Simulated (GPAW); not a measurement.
# Core-hole calculation of the Li K edge in LiB (P6_3/mmc), part 2 of 2

What does one-electron theory with a core hole give for the Li K edge of LiB (P6_3/mmc)?

GPAW 26.7.0; X-ray absorption from dipole matrix elements to empty bands, plane-wave PAW LDA.

So far. Step 2 (Ground state of the crystal): The mesh shows no gap, so the system is treated as a metal and the core electron is put at the Fermi level (neutral cell). Step 3 (Spectrum without a core hole, Li atom 3): Main maxima below 24 eV (height): 5.1 eV (1.15), 9.0 eV (1.02), 12.6 eV (2.14) and 20.5 eV (0.80). A K edge sees empty p states on the absorber.

### 5. Spectrum with XCH, Li atom 3

The holes are 6.9 Å apart. In GPAW the data set carries the hole's charge, so charge=0 means a charged cell and charge=-1 a neutral one. The excited electron is kept in the cell, where it fills the lowest empty states and screens the hole. After the field has converged, empty bands are computed with the density fixed and the dipole matrix elements are summed.

xas.py reads:

```python
import numpy as np
from ase import Atoms
from ase.parallel import parprint, paropen
from gpaw import GPAW, PW, FermiDirac, Mixer, MixerDif, setup_paths
from gpaw.test import gen
setup_paths.insert(0, '.')
gen('Li', name='fch1s', xcname='LDA', corehole=(1, 0, 1), write_xml=True)
from gpaw.mpi import world
world.barrier()

atoms = Atoms('B12Li12',
    cell=[[0, -6.94501075, 0],
     [6.01455574, -3.47250537, 0],
     [-2.00485191, 3.47250537, 6.19076044]],
    scaled_positions=[[0.125, 0.125, 0.375],
     [0.45833333, 0.45833333, 0.375],
     [0.29166667, 0.29166667, 0.875],
     [0.79166667, 0.79166667, 0.375],
     [0.625, 0.625, 0.875],
     [0.95833333, 0.95833333, 0.875],
     [0.04166667, 0.04166667, 0.125],
     [0.375, 0.375, 0.125],
     [0.20833333, 0.20833333, 0.625],
     [0.70833333, 0.70833333, 0.125],
     [0.54166667, 0.54166667, 0.625],
     [0.875, 0.875, 0.625],
     [0.79166667, 0.45833333, 0.375],
     [0.125, 0.79166667, 0.375],
     [0.95833333, 0.625, 0.875],
     [0.45833333, 0.125, 0.375],
     [0.29166667, 0.95833333, 0.875],
     [0.625, 0.29166667, 0.875],
     [0.70833333, 0.04166667, 0.125],
     [0.04166667, 0.375, 0.125],
     [0.875, 0.20833333, 0.625],
     [0.375, 0.70833333, 0.125],
     [0.20833333, 0.54166667, 0.625],
     [0.54166667, 0.875, 0.625]],
    pbc=True)
atoms.calc = calc = GPAW(legacy_gpaw=True, mode=PW(500), xc='LDA', setups={12: 'fch1s'},
    kpts={'size': (5, 5, 5), 'gamma': True}, occupations=FermiDirac(0.1),
    charge=-1, mixer=Mixer(0.1, 5, 50), maxiter=150,
    convergence={'density': 0.0001}, txt='scf.txt')
energy = atoms.get_potential_energy() + calc.get_reference_energy()
ef = calc.get_fermi_level()
out = dict(energy=energy, fermi=ef, forces=atoms.get_forces().tolist())
parprint(f'all-electron energy {energy:.4f} eV, Fermi level {ef:.4f} eV')
ev = np.array([[calc.get_eigenvalues(k, s) for k in range(len(calc.get_ibz_k_points()))] for s in range(calc.get_number_of_spins())])
out['homo'], out['lumo'], out['counts'] = ev[ev < ef].max(), ev[ev > ef].min(), sorted(set((ev < ef).sum((0, 2)).tolist()))
out['filled'] = (ev[:, 0] < ef).sum(1).tolist()

from ase.units import Ha
from gpaw.xas import dipole_matrix_elements
nb = int(calc.get_number_of_electrons() / 2) + 156
top, nb = nb, nb + 8 + nb // 12
nscf = calc.fixed_density(kpts={'size': (6, 6, 6), 'gamma': True}, nbands=nb,
    convergence={'bands': top, 'eigenstates': 1e-5}, maxiter=60, txt='nscf.txt')
cell = atoms.cell.array
ops = [cell.T @ U.T @ np.linalg.inv(cell.T) for U in nscf.wfs.kd.symmetry.op_scc]
E = np.arange(-6, 34, 0.1)
fwhm = np.interp(E, [4, 25], [0.9, 3.5])
Y, X, zero, highest = 0, 0, 1e9, 1e9
for spin in range(nscf.get_number_of_spins()):
    wfs = nscf.wfs
    A = dipole_matrix_elements(wfs.setups[12])
    eps = np.zeros((wfs.kd.nibzkpts, nb))
    d = np.zeros((3, A.shape[1], wfs.kd.nibzkpts, nb), complex)
    for kpt in wfs.kpt_u:
        if kpt.s == spin and 12 in kpt.P_ani:
            eps[kpt.k] = kpt.eps_n * Ha
            d[:, :, kpt.k] = (kpt.weight * wfs.nspins / 2) ** 0.5 * np.inner(A, kpt.P_ani[12])
    world.sum(eps)
    world.sum(d)
    T = np.einsum('amkn,bmkn->abkn', d, d.conj()).real
    T = sum(np.einsum('ai,ijkn,bj->abkn', R, T, R) for R in ops) / len(ops)
    empty = eps > ef
    zero, highest = min(zero, eps[empty].min()), min(highest, eps[:, top - 1].min())
    lines = [(eps, T, empty)] if spin == 0 else lines + [(eps, T, empty)]
for eps, T, empty in lines:
    f = np.einsum('aakn->akn', T).reshape(3, -1)
    x = eps.ravel() - zero
    w = np.interp(x, E, fwhm) / 2.35482
    g = np.exp(-0.5 * ((E[:, None] - x) / w) ** 2) / (w * (2 * np.pi) ** 0.5)
    Y = Y + (f * empty.ravel()) @ g.T
    X = X + (f * ~empty.ravel()) @ g.T
out.update(E=E.round(2).tolist(), xas=Y.tolist(), xes=X.tolist(), zero=zero, valid=highest - zero, nk=len(eps), nb=nb)
for i in range(0, len(E), 10):
    parprint(f'{E[i]:7.2f}', *(f'{v:10.3e}' for v in Y[:, i]))
import json
with paropen('out.json', 'w') as f:
    json.dump(out, f)
```

On the command line:

```console
> OMP_NUM_THREADS=1 mpirun -n 4 gpaw python xas.py
```

Numbers of over 12 decimals in the logs are rounded to 6 here.

The log of the run:

```text
Input parameters:
  charge: -1
  convergence: {density: 0.0001}
  kpts: {gamma: True,
         size: (5, 5, 5)}
  maxiter: 150
  mixer: {backend: pulay,
          beta: 0.1,
          method: separate,
          nmaxold: 5,
          weight: 50}
  mode: {ecut: 500.0,
         name: pw}
  occupations: {fixmagmom: False,
                name: fermi-dirac,
                width: 0.1}
  setups: {12: fch1s}

Initialize ...

[... PAW data sets ...]

Reference energy: -10279.288360  # eV

Spin-paired calculation

[... convergence settings ...]
Symmetries present (total): 1
  [... symmetry matrices ...]

125 k-points: 5 x 5 x 5 Monkhorst-Pack grid
63 k-points in the irreducible part of the Brillouin zone
       k-points in crystal coordinates                weights
   0:     0.00000000    0.00000000    0.00000000          1/125
   1:     0.00000000    0.00000000    0.20000000          2/125
   2:     0.00000000    0.00000000    0.40000000          2/125
   3:     0.00000000    0.20000000   -0.40000000          2/125
   4:     0.00000000    0.20000000   -0.20000000          2/125
   5:     0.00000000    0.20000000    0.00000000          2/125
   6:     0.00000000    0.20000000    0.20000000          2/125
   7:     0.00000000    0.20000000    0.40000000          2/125
   8:     0.00000000    0.40000000   -0.40000000          2/125
   9:     0.00000000    0.40000000   -0.20000000          2/125
          ...
  62:     0.40000000    0.40000000    0.40000000          2/125

Wave functions: Plane wave expansion
  Cutoff energy: 500.000 eV
  Number of coefficients (min, max): 6544, 6593
  Pulay-stress correction: 0.000000 eV/Ang^3 (de/decut=0.000000)
  Using FFTW library
  Wavefunction extrapolation:
    Improved wavefunction reuse through dual PAW basis

Occupation numbers: Fermi-Dirac:
  width: 0.1000  # eV

Eigensolver
   Davidson(niter=2)

Densities:
  Coarse grid: 36*36*40 grid
  Fine grid: 72*72*80 grid
  Total Charge: 0.000000

Density mixing:
  Method: separate
  Backend: pulay
  Linear mixing parameter: 0.1
  old densities: 5
  Width of damping distribution: 1.1
  Damping of long wavelength oscillations: 50

[... Hamiltonian set-up ...]
Number of atoms: 24
Number of atomic orbitals: 96
Number of bands in calculation: 34
Number of valence electrons: 49
Bands to converge: occupied

... initialized

Initializing position-dependent things.

Density initialized from atomic densities
Creating initial wave functions:
  34 bands from LCAO basis set

            B
          Li        Li
            B  B
                Li
            BLiB B
         Lii       Lii
            B B LB
             Li
              B  B
         Li        Li
                 B

Atomic positions and initial magnetic moments

Positions:
   0 B      0.000000   -0.000000    2.321535    ( 0.0000,  0.0000,  0.0000)
   1 B      2.004852   -3.472505    2.321535    ( 0.0000,  0.0000,  0.0000)
   2 B      0.000000   -0.000000    5.416915    ( 0.0000,  0.0000,  0.0000)
   3 B      4.009704   -6.945011    2.321535    ( 0.0000,  0.0000,  0.0000)
   4 B      2.004852   -3.472505    5.416915    ( 0.0000,  0.0000,  0.0000)
   5 B      4.009704   -6.945011    5.416915    ( 0.0000,  0.0000,  0.0000)
   6 B      0.000000   -0.000000    0.773845    ( 0.0000,  0.0000,  0.0000)
[...]
21 Li     4.009704   -4.630007    0.773845    ( 0.0000,  0.0000,  0.0000)
  22 Li     2.004852   -1.157502    3.869225    ( 0.0000,  0.0000,  0.0000)
  23 Li     4.009704   -4.630007    3.869225    ( 0.0000,  0.0000,  0.0000)

Unit cell:
           periodic     x           y           z      points  spacing
  1. axis:    yes    0.000000   -6.945011    0.000000    36     0.1589
  2. axis:    yes    6.014556   -3.472505    0.000000    36     0.1589
  3. axis:    yes   -2.004852    3.472505    6.190760    40     0.1548

  Lengths:   6.945011   6.945011   7.375855
  Angles:  118.085823 118.085823  60.000000

Effective grid spacing dv^(1/3) = 0.1709

iter:   1  -135.221621
iter:   2  -132.283877   -1.11  -0.69
iter:   3  -127.817473   -0.53  -0.78
iter:   4  -127.668741   -1.93  -1.26
iter:   5  -127.616285   -2.24  -1.34
iter:   6  -127.710689   -2.00  -1.51
iter:   7  -127.614391   -2.66  -1.64
iter:   8  -127.611853   -3.50  -2.21
iter:   9  -127.608662c  -3.49  -2.30
iter:  10  -127.608648c  -4.84  -2.82
iter:  11  -127.608634c  -4.82  -2.88
iter:  12  -127.608658c  -4.80  -3.07
iter:  13  -127.608551c  -5.43  -3.06
iter:  14  -127.608556c  -6.06  -3.35
iter:  15  -127.608548c  -6.49  -3.49
iter:  16  -127.608537c  -6.19  -3.61
iter:  17  -127.608534c  -6.68  -4.00
iter:  18  -127.608534c  -8.08c -4.35c

Converged after 18 iterations.

Dipole moment: (0.055951, -0.363863, -0.145629) |e|*Ang

Energy contributions relative to reference atoms: (reference = -10279.288360)

Kinetic:       +116.352153
Potential:     -103.457938
External:        +0.000000
XC:            -140.305618
Entropy (-ST):   -0.133408
Local:           -0.130426
SIC:             +0.000000
--------------------------
Free energy:   -127.675238
Extrapolated:  -127.608534

Showing only first 2 kpts
 Kpt  Band  Eigenvalues  Occupancy
  0    22      4.74547    0.00003
  0    23      4.74547    0.00003
  0    24      4.85719    0.00001
  0    25      4.85719    0.00001

  1    22      3.51411    1.54371
  1    23      3.51677    1.53428
  1    24      3.72502    0.58214
[...]
Fermi level: 3.63600

No gap
No difference between direct/indirect transitions

Forces in eV/Ang:
  0 B     0.72911    0.42095   -0.00000
  1 B    -0.00000   -0.84191   -0.00000
  2 B     0.00417   -0.00241   -0.00000
  3 B    -0.72911    0.42095    0.00000
  4 B    -0.00417   -0.00241    0.00000
  5 B    -0.00000    0.00481    0.00000
  6 B     0.17617    0.09607   -0.17613
[...]
21 Li   -0.01532   -0.00930   -0.04207
 22 Li    0.00039    0.01791    0.04207
 23 Li   -0.01571   -0.00862    0.04207
Scalar-relativistic atomic LDA calculation for Li (Lithium, Z=3)
Core hole in 1s state (1s occupation: 1.0)
300 radial gridpoints.
|------------------------------------------------|
|------------------------------------------------|
[... the atom generator's iteration count ...]

Energy contributions:
-------------------------
Kinetic:       +4.802428
XC:            -0.868730
Potential:     -8.792701
-------------------------
Total:         -4.859003

state      eigenvalue         ekin         rmax
-----------------------------------------------
1s^1.0 :    -3.111117     4.172383        0.342
2s^1.0 :    -0.451969     0.630045        2.146
2p^0.0 :    -0.373048     0.566752        1.896
-----------------------------------------------
(units: Bohr and Hartree)

Generating PAW setup
Kinetic energy of the core from tauc = 4.172937
Cutoffs:
rc(s)=2.000
rc(p)=2.000
rc(d)=2.000
rc(vbar)=1.800
rc(comp)=2.000
rc(nct)=2.000

Kinetic energy of the core states: 4.172383
Charge: 1.0
Core electrons: 1.0
Valence electrons: 1.0
Pseudo-core charge: 0.040575
Shape function alpha=2.500
Pseudo-electron charge 1.068451
state    eigenvalue         norm
--------------------------------
2s(1) :    -0.451969     1.027876
*s    :     0.548031
2p(0) :    -0.373048     0.945113
*p    :     0.626952
*d    :     0.000000
--------------------------------

Diagonalizing with gridspacing h=0.050

state   all-electron     PAW
-------------------------------
2s:      -0.451969    -0.451984
2p:      -0.373048    -0.373160
*d:                   -0.093511
*f:                   -0.020693
-------------------------------
all-electron energy -10406.8969 eV, Fermi level 3.6360 eV
[...]
31.00  1.371e-03  1.371e-03  1.301e-03
  32.00  1.341e-03  1.340e-03  1.168e-03
  33.00  1.251e-03  1.251e-03  1.029e-03
```

Run time: 17 min. Hardware: 4 MPI ranks of Arm Neoverse V2, shared host; peak memory 1.4 GiB; 68 min of CPU time.

The Li K spectrum, Li atom 3, excited-electron core hole (neutral cell) (energy from the lowest empty level; intensity scaled to a mean of 1 over the first 20 eV; polarised curves are means over the symmetry-equivalent atoms):

```tsv
E (eV)	isotropic	ε ⊥ c	ε ∥ c
-2.00	0.00	0.00	0.00
-1.25	0.00	0.00	0.00
-0.50	0.04	0.02	0.06
0.25	0.30	0.20	0.50
1.00	0.51	0.31	0.90
1.75	0.72	0.48	1.22
2.50	1.49	1.37	1.74
3.25	2.00	2.24	1.52
4.00	2.00	1.93	2.12
4.75	1.42	1.45	1.35
5.50	1.10	1.10	1.09
6.25	0.95	1.02	0.80
7.00	0.93	1.09	0.62
7.75	1.24	1.26	1.21
8.50	1.49	1.13	2.22
9.25	1.41	0.96	2.31
10.00	1.48	1.34	1.74
10.75	1.71	1.90	1.33
11.50	1.51	1.84	0.87
12.25	1.11	1.41	0.52
13.00	0.84	1.08	0.37
13.75	0.67	0.85	0.32
14.50	0.56	0.70	0.27
15.25	0.45	0.57	0.21
16.00	0.36	0.44	0.20
16.75	0.34	0.36	0.28
17.50	0.40	0.38	0.46
18.25	0.52	0.44	0.66
19.00	0.60	0.51	0.78
19.75	0.63	0.55	0.79
20.50	0.62	0.55	0.77
21.25	0.60	0.52	0.75
22.00	0.56	0.48	0.74
22.75	0.54	0.45	0.74
23.50	0.54	0.44	0.75
24.25	0.56	0.47	0.75
25.00	0.58	0.51	0.73
25.75	0.59	0.54	0.69
26.50	0.58	0.55	0.64
27.25	0.57	0.56	0.60
28.00	0.56	0.55	0.57
28.75	0.54	0.53	0.54
29.50	0.51	0.51	0.52
30.25	0.49	0.49	0.49
```

Main maxima below 24 eV (height): 3.6 eV (2.03), 8.6 eV (1.50), 10.8 eV (1.71) and 19.9 eV (0.63). 

The total-energy difference is 57.06 eV. One term is added: -3.34 eV, since the hole is spin-paired here and a spin-polarised one costs that much less in the free atom (computed apart). The photon energy is then 53.72 eV. The tabulated edge of the element is 54.7 eV. The functional leaves an error in such absolute values: in the free atom LDA prices this hole 1.0 eV below PBE (computed apart), and PBE is itself good to a few eV.

### 6. Spectrum with XCH, Li atom 3

A test of how far the result depends on this setting.

Changed against the first core-hole run: k-point spacing of the spectrum to 0.51.

xas.py, as its differences from that of step 5:

```diff
@@ -55,3 +55,3 @@
 top, nb = nb, nb + 8 + nb // 12
-nscf = calc.fixed_density(kpts={'size': (6, 6, 6), 'gamma': True}, nbands=nb,
+nscf = calc.fixed_density(kpts={'size': (3, 3, 3), 'gamma': True}, nbands=nb,
     convergence={'bands': top, 'eigenstates': 1e-5}, maxiter=60, txt='nscf.txt')
```

The log of the run:

```text
Input parameters:
  charge: -1
  convergence: {density: 0.0001}
  kpts: {gamma: True,
         size: (5, 5, 5)}
  maxiter: 150
  mixer: {backend: pulay,
          beta: 0.1,
          method: separate,
          nmaxold: 5,
          weight: 50}
  mode: {ecut: 500.0,
         name: pw}
  occupations: {fixmagmom: False,
                name: fermi-dirac,
                width: 0.1}
  setups: {12: fch1s}

Initialize ...

[...]
*p    :     0.626952
*d    :     0.000000
--------------------------------

Diagonalizing with gridspacing h=0.050

state   all-electron     PAW
-------------------------------
2s:      -0.451969    -0.451984
2p:      -0.373048    -0.373160
*d:                   -0.093511
*f:                   -0.020693
-------------------------------
all-electron energy -10406.8969 eV, Fermi level 3.6360 eV
[...]
32.00  1.334e-03  1.334e-03  1.155e-03
  33.00  1.189e-03  1.189e-03  1.009e-03
[key lines of the parts left out:]
Converged after 18 iterations.
Dipole moment: (0.055951, -0.363863, -0.145629) |e|*Ang
Free energy:   -127.675238
Fermi level: 3.63600
```

Run time: 4 min. Hardware: 4 MPI ranks; peak memory 0.63 GiB.

These settings depart from the first run's and aren't meant as converged.

The scaled spectrum changes by 5 % r.m.s. The highest intensity below 16 eV goes from 3.6 eV (2.03) to 3.2 eV (2.22).

```tsv
E (eV)	first run	this run
-2.0	0.00	0.00
-0.5	0.04	0.04
1.0	0.51	0.59
2.5	1.49	1.35
4.0	2.00	1.93
5.5	1.10	1.10
7.0	0.93	0.98
8.5	1.49	1.46
10.0	1.48	1.49
11.5	1.51	1.52
13.0	0.84	0.84
14.5	0.56	0.54
16.0	0.36	0.37
17.5	0.40	0.40
19.0	0.60	0.60
20.5	0.62	0.62
22.0	0.56	0.56
23.5	0.54	0.55
25.0	0.58	0.58
26.5	0.58	0.58
28.0	0.56	0.54
29.5	0.51	0.52
```

### 7. What the core hole does

Both curves are counted from their own zero, so only the shift of weight within the empty states shows.

```tsv
E (eV)	no hole	XCH
-2.0	0.00	0.00
-1.0	0.00	0.00
0.0	0.11	0.20
1.0	0.18	0.51
2.0	0.28	0.94
3.0	0.44	1.91
4.0	0.83	2.00
5.0	1.15	1.24
6.0	1.05	1.00
7.0	0.82	0.93
8.0	0.79	1.36
9.0	1.02	1.46
10.0	0.93	1.48
11.0	1.39	1.70
12.0	2.03	1.24
13.0	2.11	0.84
14.0	1.84	0.63
15.0	1.43	0.49
16.0	1.08	0.36
17.0	0.75	0.35
18.0	0.64	0.48
19.0	0.72	0.60
20.0	0.79	0.63
21.0	0.79	0.61
22.0	0.74	0.56
23.0	0.66	0.54
24.0	0.61	0.56
25.0	0.62	0.58
26.0	0.65	0.59
27.0	0.66	0.57
28.0	0.65	0.56
29.0	0.64	0.53
30.0	0.61	0.50
```

With each curve scaled to its own mean, the area from −2 to 6 eV with the hole is 7.3 against 3.5, and the centre of weight from −1 to 20 eV moves by -2.7 eV: the hole pulls the absorber's empty states down.

### 8. Summary of results

| Quantity | Value |
| --- | --- |
| absorber and edge | Li K, atom 3 of the ground-state input (counted from 1) |
| surroundings | 3 B at 2.32 Å (trigonal planar, site symmetry -6m2) |
| highest intensity below 16 eV | 3.6 eV above the zero, height 2.03 |
| photon energy of the zero, with the added terms | 53.7 eV (raw 57.1 eV; LDA puts this hole about 1 eV below PBE, itself good to a few eV) |

In words: The Li K edge of atom 3, with 3 B at 2.32 Å (trigonal planar, site symmetry -6m2), has its highest intensity of the first 16 eV at 3.6 eV above the zero, near 57 eV in photon energy (LDA puts this hole about 1 eV below PBE, itself good to a few eV), 2.0 times the mean level of the first 20 eV (Gaussian full width 0.9 eV up to 4 eV, rising linearly to 3.5 eV at 25 eV). With each curve scaled to its own mean, the area from −2 to 6 eV with the hole is 7.3 against 3.5, and the centre of weight from −1 to 20 eV moves by -2.7 eV: the hole pulls the absorber's empty states down. At the Li K edge of atom 3 polarisation matters most near 9.0 eV, where the curves differ by 1.4 on this scale. The structure is a computed Materials Project entry and may be a hypothetical form.

[Banner, clock and machine lines of the logs are left out without a mark of their own.]

[Logs are printed without paths, hosts, clocks, repeated set-up lines and the standing remarks that a program may print on its own settings, such as how far it seeks lower states.]

[Hosts, paths, dates, database ids (printed as entryN), source tags and the programs' standing remarks are cut or masked in the printed files.]

[Lists of maxima count a maximum above −3 eV only where it reaches 4 % of the highest in the window and stands out from its surroundings by 2 % of it (1.5 % where it reaches 55 %); shoulders and weaker maxima are passed over, and of the rest the first, up to two pre-edge ones and the few strongest are named.]
